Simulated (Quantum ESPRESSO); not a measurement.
# BaMn2P2: which magnetic order is lowest, part 2 of 2

A self-consistent run ends on one state, which hangs on the start. Several orders of BaMn2P2 are started in Quantum ESPRESSO and their energies compared.

Quantum ESPRESSO 7.5; PBE; plane waves with GBRV 1.5 PBE potentials, no spin-orbit coupling.

So far, absolute magnetization (μB): step 2 (run 1 (ferro ++)) 6.36.

### Step 3. Run 2, typed as antiferro +−

pw.in reads:

```
&CONTROL
  calculation = 'scf'
  prefix = 'pwscf'
  outdir = './tmp'
  pseudo_dir = './pseudo'
  disk_io = 'nowf'
  tprnfor = .true.
  tstress = .true.
/
&SYSTEM
  ibrav = 0
  celldm(1) = 8
  nat = 5
  ntyp = 4
  ecutwfc = 40
  ecutrho = 280
  nbnd = 34
  occupations = 'smearing'
  smearing = 'fd'
  degauss = 0.00367493
  nspin = 2
  starting_magnetization(1) = 0
  starting_magnetization(2) = 0.2333
  starting_magnetization(3) = -0.2333
  starting_magnetization(4) = 0
/
&ELECTRONS
  conv_thr = 1d-08
  electron_maxstep = 150
  mixing_beta = 0.3
/
ATOMIC_SPECIES
Ba    137.3270 ba_pbe_v1.uspp.F.UPF
Mn1    54.9380 mn_pbe_v1.5.uspp.F.UPF
Mn2    54.9380 mn_pbe_v1.5.uspp.F.UPF
P      30.9738 p_pbe_v1.5.uspp.F.UPF
CELL_PARAMETERS alat
  -0.4768015228196    0.4768015228196    1.5426070571086
   0.4768015228196   -0.4768015228196    1.5426070571086
   0.4768015228196    0.4768015228196   -1.5426070571086
ATOMIC_POSITIONS crystal
Ba      0.0000000000    0.0000000000    0.0000000000
Mn1     0.7500000000    0.2500000000    0.5000000000
Mn2     0.2500000000    0.7500000000    0.5000000000
P       0.3570000000    0.3570000000    0.0000000000
P       0.6430000000    0.6430000000    0.0000000000
K_POINTS automatic
16 16 16 0 0 0
```

Launch:

```console
> OMP_NUM_THREADS=1 mpirun -n 8 pw.x -nk 8 -in pw.in > pw.out
```

Output:

```text
[banner, memory and clock lines left out]
Program PWSCF v.7.5 starts

     Message from routine setup:
     using ibrav=0 with symmetry is DISCOURAGED, use correct ibrav instead

     bravais-lattice index     =            0
     lattice parameter (alat)  =       8.0000  a.u.
     unit-cell volume          =     718.2250 (a.u.)^3
     number of atoms/cell      =            5
     number of atomic types    =            4
     number of electrons       =        50.00
     number of Kohn-Sham states=           34
     kinetic-energy cutoff     =      40.0000  Ry
     charge density cutoff     =     280.0000  Ry
     scf convergence threshold =      1.0E-08
     mixing beta               =       0.3000
     number of iterations used =            8  plain     mixing
     Exchange-correlation=  SLA  PW   PBX  PBC
                           (   1   4   3   4   0   0   0)

     celldm(1)=   8.000000  celldm(2)=   0.000000  celldm(3)=   0.000000
     celldm(4)=   0.000000  celldm(5)=   0.000000  celldm(6)=   0.000000

     crystal axes: (cart. coord. in units of alat)
               a(1) = (  -0.476802   0.476802   1.542607 )
               a(2) = (   0.476802  -0.476802   1.542607 )
               a(3) = (   0.476802   0.476802  -1.542607 )

     reciprocal axes: (cart. coord. in units 2 pi/alat)
               b(1) = (  0.000000  1.048654  0.324127 )
               b(2) = (  1.048654  0.000000  0.324127 )
               b(3) = (  1.048654  1.048654  0.000000 )

     PseudoPot. # 1 for Ba read from file:
     ba_pbe_v1.uspp.F.UPF
     Pseudo is Ultrasoft + core correction, Zval = 10.0

     PseudoPot. # 2 for Mn read from file:
     mn_pbe_v1.5.uspp.F.UPF
     Pseudo is Ultrasoft + core correction, Zval = 15.0

     PseudoPot. # 3 for Mn read from file:
     mn_pbe_v1.5.uspp.F.UPF
     Pseudo is Ultrasoft + core correction, Zval = 15.0

     PseudoPot. # 4 for P  read from file:
     p_pbe_v1.5.uspp.F.UPF
     Pseudo is Ultrasoft + core correction, Zval =  5.0

     atomic species   valence    mass     pseudopotential
     Ba               10.00   137.32700     Ba( 1.00)
     Mn1              15.00    54.93800     Mn( 1.00)
     Mn2              15.00    54.93800     Mn( 1.00)
     P                 5.00    30.97380     P ( 1.00)

     Starting magnetic structure
     atomic species   magnetization
     Ba              0.000
     Mn1             0.233
     Mn2            -0.233
     P               0.000

      8 Sym. Ops. (no inversion) found

   Cartesian axes

     site n.     atom                  positions (alat units)
         1        Ba     tau(   1) = (   0.0000000   0.0000000   0.0000000  )
         2        Mn1    tau(   2) = (   0.0000000   0.4768015   0.7713035  )
         3        Mn2    tau(   3) = (   0.4768015   0.0000000   0.7713035  )
         4        P      tau(   4) = (  -0.0000000   0.0000000   1.1014214  )
         5        P      tau(   5) = (  -0.0000000  -0.0000000   1.9837927  )

     number of k points=   349  Fermi-Dirac smearing, width (Ry)=  0.0037

     Number of k-points >= 100: set verbosity='high' to print them.

     Dense  grid:    56809 G-vectors     FFT dimensions: (  72,  72,  72)

     Smooth grid:    24581 G-vectors     FFT dimensions: (  60,  60,  60)

     Check: negative core charge=   -0.000025
     Generating pointlists ...
     new r_m :   0.3324 (alat units)  2.6592 (a.u.) for type    1
     new r_m :   0.2392 (alat units)  1.9138 (a.u.) for type    2
     new r_m :   0.2392 (alat units)  1.9138 (a.u.) for type    3
     new r_m :   0.2392 (alat units)  1.9138 (a.u.) for type    4

     Initial potential from superposition of free atoms

     starting charge      48.9845, renormalised to      50.0000

     negative rho (up, down):  4.828E-02 4.828E-02
     Starting wfcs are   47 randomized atomic wfcs

     Self-consistent Calculation

     iteration #  1     ecut=    40.00 Ry     beta= 0.30
     Davidson diagonalization with overlap
     ethr =  1.00E-02,  avg # of iterations =  2.4

     negative rho (up, down):  4.652E-02 4.652E-02

     total energy              =    -523.61321492 Ry
     estimated scf accuracy    <       1.56056667 Ry

     total magnetization       =     0.00 Bohr mag/cell
     absolute magnetization    =     6.81 Bohr mag/cell

     iteration #  2     ecut=    40.00 Ry     beta= 0.30
     Davidson diagonalization with overlap
     ethr =  3.12E-03,  avg # of iterations =  2.3

     negative rho (up, down):  4.610E-02 4.610E-02

     total energy              =    -523.72947157 Ry
     estimated scf accuracy    <       2.05246427 Ry

     total magnetization       =    -0.00 Bohr mag/cell
     absolute magnetization    =     5.93 Bohr mag/cell

     [... further iterations left out ...]

     iteration # 14     ecut=    40.00 Ry     beta= 0.30
     Davidson diagonalization with overlap
     ethr =  2.37E-10,  avg # of iterations =  3.4

     negative rho (up, down):  4.334E-02 4.334E-02

     total energy              =    -524.01786792 Ry
     estimated scf accuracy    <       0.00000005 Ry

     total magnetization       =     0.00 Bohr mag/cell
     absolute magnetization    =     7.59 Bohr mag/cell

     iteration # 15     ecut=    40.00 Ry     beta= 0.30
     Davidson diagonalization with overlap
     ethr =  9.12E-11,  avg # of iterations =  2.8

     negative rho (up, down):  4.334E-02 4.334E-02

     Magnetic moment per site  (integrated on atomic sphere of radius R)
     atom   1 (R=0.332)  charge=  7.8848  magn= -0.0000
     atom   2 (R=0.239)  charge= 13.1016  magn=  3.3219
     atom   3 (R=0.239)  charge= 13.1016  magn= -3.3219
     atom   4 (R=0.239)  charge=  3.0937  magn= -0.0000
     atom   5 (R=0.239)  charge=  3.0937  magn= -0.0000

     End of self-consistent calculation

     Number of k-points >= 100: set verbosity='high' to print the bands.

     the Fermi energy is    10.4364 ev

!    total energy              =    -524.01786793 Ry
     estimated scf accuracy    <          8.6E-09 Ry
     smearing contrib. (-TS)   =      -0.00015751 Ry
     internal energy E=F+TS    =    -524.01771042 Ry

     The total energy is F=E-TS. E is the sum of the following terms:
     one-electron contribution =    -369.18874010 Ry
     hartree contribution      =     203.19120939 Ry
     xc contribution           =     -92.92532542 Ry
     ewald contribution        =    -265.09485429 Ry

     total magnetization       =     0.00 Bohr mag/cell
     absolute magnetization    =     7.59 Bohr mag/cell

     convergence has been achieved in  15 iterations

     negative rho (up, down):  4.334E-02 4.334E-02

     Forces acting on atoms (cartesian axes, Ry/au):

     atom    1 type  1   force =     0.00000000    0.00000000   -0.00000000
     atom    2 type  2   force =     0.00000000    0.00000000   -0.00000000
     atom    3 type  3   force =     0.00000000    0.00000000    0.00000000
     atom    4 type  4   force =     0.00000000    0.00000000   -0.02846612
     atom    5 type  4   force =    -0.00000000   -0.00000000    0.02846612

     Total force =     0.040257     Total SCF correction =     0.000112

     Computing stress (Cartesian axis) and pressure

     negative rho (up, down):  4.334E-02 4.334E-02
          total   stress  (Ry/bohr**3)                   (kbar)     P=      -34.58
  -0.00024342  -0.00000000   0.00000000          -35.81       -0.00        0.00
   0.00000000  -0.00024342   0.00000000            0.00      -35.81        0.00
  -0.00000000  -0.00000000  -0.00021832           -0.00       -0.00      -32.12
```

Run time: 21 min. Hardware: 8 MPI ranks of Arm Neoverse N1, shared host; peak memory 2.7 GiB.

Spin moment in the atom's sphere by atom:

```csv
atom,spin moment in the atom's sphere (μB)
Ba1,0.00
Mn2,3.32
Mn3,-3.32
P4,0.00
P5,0.00
```

This step gave:

```yaml
smearing_term_ts: 0.002143 eV
pressure: -3.458 GPa
magnetization: 0 μB
absolute_magnetization: 7.591 μB
final_state: antiferromagnetic
```

### Step 4. Run 3, typed as no spin polarisation

pw.in: that of step 3 with these lines changed.

```diff
@@ -13,3 +13,3 @@
   nat = 5
-  ntyp = 4
+  ntyp = 3
   ecutwfc = 40
@@ -20,7 +20,2 @@
   degauss = 0.00367493
-  nspin = 2
-  starting_magnetization(1) = 0
-  starting_magnetization(2) = 0.2333
-  starting_magnetization(3) = -0.2333
-  starting_magnetization(4) = 0
 /
@@ -33,4 +28,3 @@
 Ba    137.3270 ba_pbe_v1.uspp.F.UPF
-Mn1    54.9380 mn_pbe_v1.5.uspp.F.UPF
-Mn2    54.9380 mn_pbe_v1.5.uspp.F.UPF
+Mn     54.9380 mn_pbe_v1.5.uspp.F.UPF
 P      30.9738 p_pbe_v1.5.uspp.F.UPF
@@ -42,4 +36,4 @@
 Ba      0.0000000000    0.0000000000    0.0000000000
-Mn1     0.7500000000    0.2500000000    0.5000000000
-Mn2     0.2500000000    0.7500000000    0.5000000000
+Mn      0.7500000000    0.2500000000    0.5000000000
+Mn      0.2500000000    0.7500000000    0.5000000000
 P       0.3570000000    0.3570000000    0.0000000000
```

Output:

```text
     [... lines left out ...]
Program PWSCF v.7.5 starts
     [... lines left out ...]
     number of atoms/cell      =            5
     [... lines left out ...]
     number of electrons       =        50.00
     number of Kohn-Sham states=           34
     kinetic-energy cutoff     =      40.0000  Ry
     charge density cutoff     =     280.0000  Ry
     scf convergence threshold =      1.0E-08
     [... lines left out ...]
     16 Sym. Ops., with inversion, found
     [... lines left out ...]
     number of k points=   349  Fermi-Dirac smearing, width (Ry)=  0.0037
     [... lines left out ...]
     iteration # 13     ecut=    40.00 Ry     beta= 0.30
     [... lines left out ...]
     the Fermi energy is    10.0610 ev
!    total energy              =    -523.90426818 Ry
     estimated scf accuracy    <          3.1E-09 Ry
     smearing contrib. (-TS)   =      -0.00527922 Ry
     [... lines left out ...]
     convergence has been achieved in  13 iterations
     [... lines left out ...]
     Total force =     0.137761     Total SCF correction =     0.000010
     [... lines left out ...]
          total   stress  (Ry/bohr**3)                   (kbar)     P=     -147.45
     [... lines left out ...]
```

Elapsed: 9.5 min, on 8 MPI ranks; peak memory 1.6 GiB.

Read from the output:

```yaml
smearing_term_ts: 0.07183 eV
pressure: -14.74 GPa
final_state: non-magnetic (no spin polarisation)
```

### Step 5. The states side by side

An order is kept where moments of 0.15 μB or more survive with the typed signs; meshes match where a doubled cell samples the same k points as the first cell.

Orders:

```csv
start,final state,typed order kept,energy over the lowest (meV a seeded atom),largest site moment (μB),net moment (μB a cell of the first run),mesh matched,CPU time (s)
ferro ++,ferromagnetic,yes,382.6,2.755,5.683,yes,12326
antiferro +-,antiferromagnetic,yes,0,3.322,0,yes,10008
no spin polarisation,non-magnetic,-,772.8,0,0,yes,4573
```

### Step 6. Outcome

```json
{
  "lowest state found": "antiferromagnetic (from antiferro +-)",
  "largest site moment": "3.32 μB",
  "next state with moments": "ferromagnetic, 383 meV a seeded atom higher",
  "state without moments": "773 meV a seeded atom higher"
}
```

Only these 3 starts were compared; other wavevectors, canted and longer-period orders were not. A computed site moment is spin alone and hangs on the region that is counted: the program's spheres do not touch and miss the tail of the moment. Measured moments hold any orbital part as well, and belong to the order of the sample, which need not be the order of this run.

Computed beside measured:

```
        quantity  measured   in the sphere
moment (Mn) (μB)       4.2  3.32 (-20.9 %)
```

Measured values from arxiv:0907.4094 (2009).

**Verdict.** The moment is off by -20.9 %. No cell relaxation is part of this session.

[Logs and program files are shortened in this print: banners, set-up blocks, solver, clock and traceback lines can be left out without a mark of their own.]

[Logs are printed without paths, hosts, clocks, repeated set-up lines and the standing remarks that a program may print on its own settings, such as how far it seeks lower states.]

[Hosts, paths, dates, database ids (printed as entryN), source tags and the programs' standing remarks are cut or masked in the printed files.]

[Where a cell is said to come from a database of computed structures, the database is the Materials Project.]
